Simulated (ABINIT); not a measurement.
Related calculations, starting from CaF2 (Fluorite).

```xyz
3
Lattice="0.0000 2.7310 2.7310 2.7310 0.0000 2.7310 2.7310 2.7310 0.0000" Properties=species:S:1:pos:R:3 pbc="T T T"
Ca    0.0000    0.0000    0.0000
F     1.3655    1.3655    1.3655
F     4.0965    4.0965    4.0965
```

The cell and positions come from the Crystallography Open Database and are kept as given unless a step says otherwise.

Binding of the lowest exciton below the direct gap on several meshes. The term is the screened Coulomb energy of one cell of the mesh. Program: ABINIT 10.8.3.

| run | mesh cell's Coulomb term (eV) | binding (eV) |
| --- | --- | --- |
| 12×12×12 | 0.4359 | 0.993 |
| 8×8×8 | 0.6539 | 1.012 |
| 6×6×6 | 0.8719 | 1.087 |
| 4×4×4 | 1.308 | 1.371 |

Q: Fit the values against the mesh cell's Coulomb term by a straight line and predict the withheld run, 10×10×10 (mesh cell's Coulomb term = 0.5231). How good is the prediction?

Least squares: the means are x = 0.8174 and y = 1.116 eV; Σ(x − x̄)(y − ȳ) = 0.1877 and Σ(x − x̄)² = 0.4157, so the slope is 0.4515.

binding: 0.747 +0.4515 x eV, with an r.m.s. residual of 0.043 eV. It predicts 0.983 eV; the run gave 0.998 eV, a miss of +0.015 eV, 4 % of the range of the series. The prediction is good.

With all rows in place the slope between neighbours lies between +0.06675 and +0.6511, so the series is no line and its intercept is not to be trusted; the two rows nearest to it give 0.963 eV.

Limits: not at the basis limit; coarse k mesh.

Measured cost of this study's runs, whether or not they are used above (ABINIT, PBE, CaF2, 3 atoms, cutoff 36 Ha), all on 4 MPI ranks of Arm Neoverse V2, shared host:

| run | k-mesh | bands | empty bands | screening cutoff | wall time |
| --- | --- | --- | --- | --- | --- |
| SCF | 6×6×6 | – | – | – | 7.6 s |
| states at fixed density | 4×4×4 | 112 | – | – | 31 s |
| BSE | 4×4×4 | 13 | 1 | 3 Ha | 2.3 s |
| states at fixed density | 6×6×6 | 24 | – | – | 5 s |
| BSE | 6×6×6 | 13 | 1 | 3 Ha | 6.3 s |
| states at fixed density | 8×8×8 | 24 | – | – | 8.2 s |
| BSE | 8×8×8 | 13 | 1 | 3 Ha | 31 s |
| states at fixed density | 10×10×10 | 24 | – | – | 11 s |
| BSE | 10×10×10 | 13 | 1 | 3 Ha | 2.6 min |
| states at fixed density | 12×12×12 | 24 | – | – | 16 s |
| BSE | 12×12×12 | 13 | 1 | 3 Ha | 11 min |

Each time is that of one step. Some steps read the files of earlier runs, which need not all be listed here.

[Paths, hosts, dates, memory and timing lines, banners, echoed tables and standing remarks are left out of the program output.]

[Logs are printed without paths, hosts, clocks, repeated set-up lines and the standing remarks that a program may print on its own settings, such as how far it seeks lower states.]

[Runs of the session that timed out or met a known fault of the program may be left out.]

[Hosts, paths, dates, database ids (printed as entryN), source tags and the programs' standing remarks are cut or masked in the printed files.]

[G0W0 gaps are taken among the corrected bands and points alone; a level outside them can change the order at an edge.]

[Where the unnamed code stands beside ABINIT at settings called matched, ABINIT's density can come from a denser mesh and the files from another edition; pairs whose starting gaps differed by over 0.03 eV were left out, so agreement reads better than it is.]
